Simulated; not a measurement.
**EuAl2Si2: which magnetic order is lowest**

Wanted: the moments of EuAl2Si2 and the energy of each order that was tried.

Main program and level: unnamed code; PBEsol with U = 7.8 eV on Eu f; plane-wave spin-polarised DFT, collinear, default PAW files, self-consistent single point.

In doubt: couplings from runs with rigid moments are approximate, which bears on exchange couplings and what follows from them.

## 1. Set-up

It takes space group P-3m1 (No. 164, trigonal). The conventional cell has a = 4.181 Å, b = 4.181 Å, c = 7.259 Å, α = 90.00°, β = 90.00°, γ = 120.00°. Nearest to Eu lie 6 Si at 3.07 Å. Nearest to Al lie 4 Si at 2.54 to 2.67 Å. Nearest to Si lie 4 Al at 2.54 to 2.67 Å and 3 Eu at 3.07 Å. Farther neighbours are not listed.

## 2. Run 1 (ferro +)

The first start has every moment pointing the same way.

Contents of input.yaml:

```yaml
crystal:
  lattice:
    - [4.181, 0.0, 0.0]
    - [-2.0905, 3.6208522132, 0.0]
    - [0.0, 0.0, 7.259]
  atoms:
    - { symbol: Eu, position: [0.0, 0.0, 0.0], spin: 7.0 }
    - { symbol: Al, position: [0.3333333333, 0.6666666667, 0.6298] }
    - { symbol: Al, position: [0.6666666667, 0.3333333333, 0.3702] }
    - { symbol: Si, position: [0.3333333333, 0.6666666667, 0.2617] }
    - { symbol: Si, position: [0.6666666667, 0.3333333333, 0.7383] }
magnetization:
  spin_polarized: true
kpoints:
  mp_grid: { grid: [12, 12, 6] }
hamiltonian:
  xc: pbesol
  hubbard: { sites: [{ species: Eu, l: f, u_eff: 7.8 }] }
scf:
  occupations: { method: fermi_dirac, width: 0.05 }
  lower_state_search: "off"
checkpoint:
  write: ground.run
  compress: false
  write_wavefunctions: false
  write_every: 100000
```

The run is started by

```bash
dft run input.yaml --threads 4 --pin off --max-ram 8192MiB --backend cpu --events-out ev --progress --plain --runs-dir out
```

Numbers of over 12 decimals in the logs are rounded to 6 here.

What it wrote:

```text
Eu: projections on atomic orbitals take those of the free atom [Kr 4d10] 4f7 5s2 5p6 5d0 6s2, of charge +0.00 (hamiltonian.pseudopotentials.projection_atoms); the dataset's partial waves leave at most 1.0e-3 of an orbital's norm unspanned inside its sphere
Al: projections on atomic orbitals take those of the free atom [Ne] 3s2 3p1, of charge +0.00 (hamiltonian.pseudopotentials.projection_atoms); the dataset's partial waves leave at most 3.3e-8 of an orbital's norm unspanned inside its sphere
Si: projections on atomic orbitals take those of the free atom [Ne] 3s2 3p2, of charge +0.00 (hamiltonian.pseudopotentials.projection_atoms); the dataset's partial waves leave at most 6.1e-8 of an orbital's norm unspanned inside its sphere
Engine: dft, aarch64-unknown-linux-gnu
Pseudopotentials: kind: paw
Pseudopotential: Eu, paw, valence charge 17, recommended cutoff 420 eV (normal), Eu.paw
Pseudopotential: Al, paw, valence charge 3, recommended cutoff 420 eV (normal), Al.paw
Pseudopotential: Si, paw, valence charge 4, recommended cutoff 420 eV (normal), Si.paw
Functional definition: PBEsol
  exchange = pbesol_x
  correlation = pbesol_c
Crystal: 5 atoms, lattice volume = 109.892 Å³
Basis set: ecut = 420 eV, 2071 PW (Γ)
Bands: 24, of which v1, the nominal top of the filled ones, is band 16 counted from 1 (15 counted from 0)
Symmetry: 12 space group operations
Space group: P-3m1 (ITA 164), of the structure as read, at distance tolerance 4.8e-5 Å
Magnetic group: BNS 164.85 (UNI 1315), of the structure as read, at distance tolerance 4.8e-5 Å
k-points: 100 of 864
Non-local potential: Eu, projectors of the file, l = 0: 3, l = 1: 2, l = 2: 2, l = 3: 3
Non-local potential: Al, projectors of the file, l = 0: 2, l = 1: 2, l = 2: 1
Non-local potential: Si, projectors of the file, l = 0: 2, l = 1: 2, l = 2: 2
PAW form: soft (Blöchl's): semilocal exchange-correlation on the pseudo side does not see the compensation charge
PAW frozen core: Eu, regenerated for the run's functional, and the local potential with it (the file was generated under x = pbe(κ = 0.804, μ = 0.219515), c = pbe(β = 0.066725))
PAW frozen core: Al, regenerated for the run's functional, and the local potential with it (the file was generated under x = pbe(κ = 0.804, μ = 0.219515), c = pbe(β = 0.066725))
PAW frozen core: Si, regenerated for the run's functional, and the local potential with it (the file was generated under x = pbe(κ = 0.804, μ = 0.219515), c = pbe(β = 0.066725))
PAW one-centre angular grid: Eu, 590 points (default); XC on 64 Gauss nodes
PAW one-centre angular grid: Al, 110 points (default); XC on 64 Gauss nodes
PAW one-centre angular grid: Si, 110 points (default); XC on 64 Gauss nodes
Initial density: superposition of atomic densities (chi_scale 0.1, normalization cell)
Starting moments: Σ|m| = 7 μB on 1 of 5 sites
Initial wavefunctions: pseudopotential atomic-orbital guess
Functional: x = pbesol(κ = 0.804, μ = 0.123457), c = pbesol(β = 0.046)
SCF iter   1: F=—  HF=-10956.417489 eV  |F-HF|=—  |Δ(HF+E_count)|=         —  Δρ=1.93e-1 (↑1.93e-1 ↓1.49e-1)  dr2=4.16e0  dr2_m=2.91e1  M=7.086 μB ∫|m|=7.551 μB  β_m=1.00  ethr=3.10e-3  ⟨swp⟩=6.8  Hψ=27102  notcnv=0
preconditioner: auto → Kerker (q_TF=auto, 2.209 Å⁻¹)  [metal: Δε(μ)=0.005 eV  Ē_g=9.349 eV  σ=0.050 eV  W_gap=0.03  n_scr=22 (ndim 8)  ℏωp=18.1 eV  f_vac=0.000  D(μ)=0.60/eV (n_scr^D=2)]
spin=Collinear: Kerker preconditioning applied to the charge; magnetization (m = ρ↑ − ρ↓) channel mixes plain (no charge-response kernel on spin).
SCF iter   2: F=—  HF=-10948.872454 eV  |F-HF|=—  |Δ(HF+E_count)|=    7.55e0  Δρ=3.37e-2 (↑3.37e-2 ↓1.84e-2)  dr2=1.57e0  dr2_m=5.07e-1  M=7.031 μB ∫|m|=7.366 μB  β_m=1.00  ethr=3.10e-3  ⟨swp⟩=3.1  Hψ=13196  notcnv=0  defer=330
SCF iter   3: F=—  HF=-10951.612901 eV  |F-HF|=—  |Δ(HF+E_count)|=    2.74e0  Δρ=7.72e-3 (↑7.72e-3 ↓6.45e-3)  dr2=3.72e-1  dr2_m=4.28e-3  M=7.026 μB ∫|m|=7.275 μB  β_m=1.00  ethr=3.10e-3  ⟨swp⟩=3.0  Hψ=9989  notcnv=0  defer=334
SCF iter   4: F=—  HF=-10954.348012 eV  |F-HF|=—  |Δ(HF+E_count)|=    2.74e0  Δρ=5.01e-3 (↑5.01e-3 ↓2.85e-3)  dr2=2.58e-2  dr2_m=9.94e-3  M=7.027 μB ∫|m|=7.242 μB  β_m=0.30  ethr=1.20e-3  ⟨swp⟩=3.3  Hψ=10046  notcnv=0  defer=334
SCF iter   5: F=—  HF=-10956.523460 eV  |F-HF|=—  |Δ(HF+E_count)|=    2.18e0  Δρ=4.61e-3 (↑1.55e-3 ↓4.61e-3)  dr2=2.33e-2  dr2_m=7.58e-3  M=7.028 μB ∫|m|=7.237 μB  β_m=0.30  ethr=8.31e-5  ⟨swp⟩=2.7  Hψ=11305  notcnv=0  defer=312
SCF iter   6: F=—  HF=-10957.235298 eV  |F-HF|=—  |Δ(HF+E_count)|=   7.12e-1  Δρ=6.78e-3 (↑6.78e-3 ↓3.03e-3)  dr2=1.65e-2  dr2_m=2.34e-2  M=7.023 μB ∫|m|=7.214 μB  β_m=0.30  ethr=7.53e-5  ⟨swp⟩=3.3  Hψ=10134  notcnv=0  defer=312
SCF iter   7: F=—  HF=-10957.564673 eV  |F-HF|=—  |Δ(HF+E_count)|=   3.29e-1  Δρ=3.01e-3 (↑2.65e-3 ↓3.01e-3)  dr2=8.94e-4  dr2_m=7.90e-3  M=7.025 μB ∫|m|=7.220 μB  β_m=1.00  ethr=5.32e-5  ⟨swp⟩=2.2  Hψ=9126  notcnv=0  defer=313
SCF iter   8: F=—  HF=-10957.735774 eV  |F-HF|=—  |Δ(HF+E_count)|=   1.71e-1  Δρ=7.09e-4 (↑6.29e-4 ↓7.09e-4)  dr2=8.80e-5  dr2_m=4.22e-4  M=7.027 μB ∫|m|=7.220 μB  β_m=0.30  ethr=2.88e-6  ⟨swp⟩=2.3  Hψ=8857  notcnv=0  defer=313
SCF iter   9: F=—  HF=-10957.797888 eV  |F-HF|=—  |Δ(HF+E_count)|=   6.21e-2  Δρ=7.54e-4 (↑5.38e-4 ↓7.54e-4)  dr2=1.40e-4  dr2_m=3.97e-4  M=7.027 μB ∫|m|=7.219 μB  β_m=1.00  ethr=2.84e-7  ⟨swp⟩=3.0  Hψ=8652  notcnv=0  defer=313
SCF iter  10: F=—  HF=-10957.830025 eV  |F-HF|=—  |Δ(HF+E_count)|=   3.21e-2  Δρ=7.12e-4 (↑7.12e-4 ↓1.58e-4)  dr2=2.61e-4  dr2_m=1.87e-4  M=7.027 μB ∫|m|=7.218 μB  β_m=0.30  ethr=2.84e-7  ⟨swp⟩=2.7  Hψ=8680  notcnv=0  defer=313
Mixer restart at iter 10: flushing history
spin-set hold released at iteration 10 (settled: charge residual and site-moment steps within their bounds): the magnetisation degrees of freedom join the quasi-Newton model from the next iteration; the mixer history was flushed
SCF iter  11: F=—  HF=-10957.844056 eV  |F-HF|=—  |Δ(HF+E_count)|=   1.40e-2  Δρ=2.51e-4 (↑2.45e-4 ↓2.51e-4)  dr2=3.62e-6  dr2_m=6.16e-5  M=7.027 μB ∫|m|=7.219 μB  β_m=0.65  ethr=2.84e-7  ⟨swp⟩=2.0  Hψ=7645  notcnv=0  defer=313
SCF iter  12: F=—  HF=-10957.859171 eV  |F-HF|=—  |Δ(HF+E_count)|=   1.51e-2  Δρ=1.20e-3 (↑1.20e-3 ↓1.07e-4)  dr2=1.09e-3  dr2_m=4.26e-4  M=7.027 μB ∫|m|=7.215 μB  β_m=0.51  ethr=1.17e-8  ⟨swp⟩=4.0  Hψ=13594  notcnv=0  defer=310
SCF iter  13: F=—  HF=-10957.858552 eV  |F-HF|=—  |Δ(HF+E_count)|=   6.20e-4  Δρ=1.73e-4 (↑1.73e-4 ↓1.29e-4)  dr2=1.37e-6  dr2_m=2.30e-5  M=7.027 μB ∫|m|=7.217 μB  β_m=0.75  ethr=1.17e-8  ⟨swp⟩=3.8  Hψ=11768  notcnv=0  defer=310
SCF iter  14: F=—  HF=-10957.858566 eV  |F-HF|=—  |Δ(HF+E_count)|=   1.44e-5  Δρ=5.64e-5 (↑5.64e-5 ↓2.71e-5)  dr2=7.66e-7  dr2_m=1.73e-6  M=7.027 μB ∫|m|=7.218 μB  β_m=0.88  ethr=4.41e-9  ⟨swp⟩=2.0  Hψ=7623  notcnv=0  defer=310
SCF iter  15: F=-10957.858566 eV  HF=-10957.858566 eV  |F-HF|=9.84e-10  |Δ(HF+E_count)|=   3.77e-7  Δρ=1.62e-6 (↑1.62e-6 ↓1.31e-6)  dr2=6.52e-9  dr2_m=1.41e-9  M=7.027 μB ∫|m|=7.218 μB  ethr=3.23e-10  ⟨swp⟩=10.1  Hψ=27009  notcnv=0
SCF 1 converged in 15 iterations: F = -10957.858566 eV  dr2 = 6.52e-9
  greatest PAW one-centre occupation: 1.000 electrons in one spin orbital (limit 2), on the Eu atom at site 0 (counted from 0), in its partial waves of l = 0
SCF converged after 15 iterations
Magnetization: 7.0272 μB (19.0136 up, 11.9864 down)
Absolute magnetization: 7.2178 μB (∫|ρ↑−ρ↓|, with the PAW one-centre terms)
Spin contamination: 0.0218 ħ² per cell (⟨S²⟩ above its minimum at these occupations)
Per-site moments (μB) at R_I (Å): [(6.883638, 1.267101), (-0.00904464, 1.047396), (-0.00904464, 1.047396), (-0.022742, 1.047396), (-0.022742, 1.047396)]
Free energy (F): -10957.858566 eV
Harris-Foulkes:  -10957.858566 eV  (|F-HF|=9.84e-10)
Internal energy: -10957.854198 eV  (E = F + TS)
E sigma→0 (E₀):  -10957.856382 eV
Entropy (-TS):   -0.004369 eV (-0.874 meV/atom)
Fermi energy:    7.802781 eV
--- Per-component energies (eV) ---
  E_band       = -25.645224
  E_kinetic    = 475.761753
  E_local      = -2717.609509  (includes V_loc(G=0)·N_el)
  E_nonlocal   = 553.697812
  E_hartree    = 1140.985570
  E_xc         = -362.729178
  E_vxc        = -352.649457  (∫ρ·V_xc dr)
  E_hubbard    = 0.183756  (on-site DFT+U / exact-exchange correction)
  E_vhub       = -26.823316  (the Hubbard potential's part of the band-sum identity)
  E_paw        = -8197.354211  (= ΣΔE_a)
  E_vpaw       = -239.992849  (= ΣTr[D̂ρ^β])
  E_aug_tail   = 0.000009  (compensation charges beyond the density's cutoff)
  E_ewald      = -1851.478428
  E_core_change = 0.688230  (= ΣΔE_core)
  E_smearing   = -0.004369  (= −TS)
  E_closure    = -0.000000  (closes the sum)
  Σ components = -10957.858566   (vs F -10957.858566, Δ=0.00e0)
Occupation matrices written to <dir>
```

Elapsed: 18 s, on 4 threads of Arm Neoverse V2, shared host; peak memory 0.85 GiB.

The column dr2 measures how far the density is from self-consistency, as an energy; F and HF (Harris–Foulkes) agree once it is small.

Site moment by atom:

| atom | site moment (μB) |
| --- | --- |
| Eu1 | 6.88 |
| Al2 | -0.01 |
| Al3 | -0.01 |
| Si4 | -0.02 |
| Si5 | -0.02 |

The run ends ferromagnetic, with moments up to 6.88 μB.

## 3. Order 2, typed as antiferro q=(0,1/2,0) +−

Wavevectors q are in fractions of the reciprocal vectors of the first cell as typed.

Opposed moments come next; the k mesh has the same density, so that energies compare.

This order needs a doubled cell of 10 atoms.

input.yaml, the sections that differ from step 2:

```yaml
crystal:
  lattice:
    - [4.181, 0.0, 0.0]
    - [-4.181, 7.2417044264, 0.0]
    - [0.0, 0.0, 7.259]
  atoms:
    - { symbol: Eu, position: [0.0, 0.0, 0.0], spin: 7.0 }
    - { symbol: Eu, position: [0.0, 0.5, 0.0], spin: -7.0 }
    - { symbol: Al, position: [0.3333333333, 0.3333333334, 0.6298] }
    - { symbol: Al, position: [0.3333333333, 0.8333333333, 0.6298] }
    - { symbol: Al, position: [0.6666666667, 0.1666666666, 0.3702] }
    - { symbol: Al, position: [0.6666666667, 0.6666666666, 0.3702] }
    - { symbol: Si, position: [0.3333333333, 0.3333333334, 0.2617] }
    - { symbol: Si, position: [0.3333333333, 0.8333333333, 0.2617] }
    - { symbol: Si, position: [0.6666666667, 0.1666666666, 0.7383] }
    - { symbol: Si, position: [0.6666666667, 0.6666666666, 0.7383] }
kpoints:
  mp_grid: { grid: [12, 6, 6] }
# magnetization, hamiltonian, scf, checkpoint: as in step 2
```

What it wrote:

```text
[...]
Crystal: 10 atoms, lattice volume = 219.785 Å³
Basis set: ecut = 420 eV, 4225 PW (Γ)
Bands: 48, of which v1, the nominal top of the filled ones, is band 31 counted from 1 (30 counted from 0)
Symmetry: 4 space group operations
[...]
k-points: 134 of 432
[...]
Starting moments: Σ|m| = 14 μB on 2 of 10 sites
Starting magnetic order: antiferromagnet; a translation exchanges its spin sublattices: spin-degenerate at every k-point
[...]
WARN: the translation (0, 0.5, 0) carries every atom to within crystal.symmetry.tolerance of an atom of its element with the starting moment reversed, but both spin channels are solved: site 2 translated lies 7.07e-11 (fractional; 3.62e-10 Å) from site 3 (counted from 0 in this solve's list of atoms, which can differ from the deck's where the deck declares a space group, asks for a supercell or sets defects), and one [...]
SCF iter   1: F=—  HF=-21912.957170 eV  |F-HF|=—  |Δ(HF+E_count)|=         —  Δρ=1.72e-1 (↑1.72e-1 ↓1.72e-1)  dr2=8.41e0  dr2_m=5.84e1  M=-0.000 μB ∫|m|=14.908 μB  β_m=1.00  ethr=3.10e-3  ⟨swp⟩=7.5  Hψ=66825  notcnv=0  defer=851
[...]
SCF iter   7: F=—  HF=-21915.185537 eV  |F-HF|=—  |Δ(HF+E_count)|=   6.11e-1  Δρ=1.45e-3 (↑1.45e-3 ↓1.45e-3)  dr2=1.65e-3  dr2_m=3.83e-3  M=-0.000 μB ∫|m|=14.369 μB  β_m=0.30  ethr=2.09e-5  ⟨swp⟩=2.0  Hψ=24838  notcnv=0  defer=2132
[...]
spin-set hold released at iteration 7 (site moments contracting): the magnetisation degrees of freedom join the quasi-Newton model from the next iteration; the mixer history was flushed
SCF iter   8: F=—  HF=-21915.451995 eV  |F-HF|=—  |Δ(HF+E_count)|=   2.66e-1  Δρ=1.37e-3 (↑1.37e-3 ↓1.37e-3)  dr2=1.22e-3  dr2_m=3.48e-3  M=0.000 μB ∫|m|=14.367 μB  β_m=0.64  ethr=2.67e-6  ⟨swp⟩=2.0  Hψ=18974  notcnv=0  defer=2132
[...]
SCF iter  14: F=-21915.713458 eV  HF=-21915.713458 eV  |F-HF|=2.96e-9  |Δ(HF+E_count)|=   4.48e-8  Δρ=4.90e-7 (↑4.85e-7 ↓4.90e-7)  dr2=5.09e-9  dr2_m=5.57e-11  M=0.000 μB ∫|m|=14.361 μB  ethr=1.61e-10  ⟨swp⟩=20.7  Hψ=106518  notcnv=0
SCF 1 converged in 14 iterations: F = -21915.713458 eV  dr2 = 5.09e-9
[...]
SCF converged after 14 iterations
Magnetization: 0.0000 μB (31.0000 up, 31.0000 down)
Absolute magnetization: 14.3631 μB (∫|ρ↑−ρ↓|, with the PAW one-centre terms)
[...]
Per-site moments (μB) at R_I (Å): [(6.886494, 1.267101), (-6.886494, 1.267101), (-0.00145119, 1.047396), (0.00145119, 1.047396), (0.00145119, 1.047396), (-0.00145119, 1.047396), (0.00222319, 1.047396), (-0.0022232, 1.047396), (-0.0022232, 1.047396), (0.00222319, 1.047396)]
Free energy (F): -21915.713458 eV
[...]
Internal energy: -21915.705343 eV  (E = F + TS)
E sigma→0 (E₀):  -21915.709400 eV
Entropy (-TS):   -0.008116 eV (-0.812 meV/atom)
Fermi energy:    7.818900 eV
[...]
Occupation matrices written to <dir>
```

Run time: 71 s. Hardware: 4 threads; peak memory 2.7 GiB.

Site moment by atom:

| atom | site moment (μB) |
| --- | --- |
| Eu1 | 6.89 |
| Eu2 | -6.89 |
| Al3 | 0.00 |
| Al4 | 0.00 |
| Al5 | 0.00 |
| Al6 | 0.00 |
| Si7 | 0.00 |
| Si8 | 0.00 |
| Si9 | 0.00 |
| Si10 | 0.00 |

The run ends antiferromagnetic, with moments up to 6.89 μB, 0.367 meV an atom above the first run in free energy.

## 4. Energies of the orders

Lowest of the starts tried; no proof of the ground state. Ranking, by row:

| typed order | final state | order kept | energy over the lowest (meV an atom) | energy (meV a magnetic atom) | largest moment (μB) | net moment (μB a cell) | atoms |
| --- | --- | --- | --- | --- | --- | --- | --- |
| ferro + | ferromagnetic | yes | 0 | 0 | 6.884 | 7.027 | 5 |
| antiferro q=(0,1/2,0) +- | antiferromagnetic | yes | 0.367 | 1.837 | 6.886 | 0 | 10 |

## 5. Results

```yaml
lowest_state_found: ferromagnetic (typed ferro +)
largest_site_moment_in_that_state: 6.88 μB
net_moment_a_cell_in_that_state: 7.03 μB
next_state: antiferromagnetic, 1.84 meV a magnetic atom higher
```

What this shows: Of the runs that finished, the ferromagnetic state from the start «ferro +» lies lowest, with moments up to 6.88 μB, 1.8 meV a magnetic atom below the next, an antiferromagnetic state. The two lowest states lie so close that the mesh, the functional or spin–orbit coupling could swap them. The moments on Eu change by no more than 1 % between the orders, so they keep their size. A coupling run on the lowest state with moments reads a negative rotation (-2.2 meV a cell at q = (0.00, 0.00, -0.50) of its cell, a point of a coarse mesh), so another order, collinear or not, may lie lower; for orders in the ranking the self-consistent energies outweigh this reading.

What this leaves open: Only free energies at a smearing of 0.05 eV are compared; with states at the Fermi level the differences shift at zero width. Only 2 distinct collinear end states were compared; further patterns, canted and longer-period orders are not in the ranking. The cell is a database entry; whether it is the phase that this substance takes at low temperature was not checked, so the results belong to this structure alone. The program's own search for lower states was off in the run that this rests on. The 4f shell is half filled, so it carries no orbital moment to first order.

[Logs and program files are shortened in this print: banners, set-up blocks, solver, clock and traceback lines can be left out without a mark of their own.]

[Logs are printed without paths, hosts, clocks, repeated set-up lines and the standing remarks that a program may print on its own settings, such as how far it seeks lower states.]

[Hosts, paths, dates, database ids (printed as entryN), source tags and the programs' standing remarks are cut or masked in the printed files.]

[Where a cell is said to come from a database of computed structures, the database is the Materials Project.]
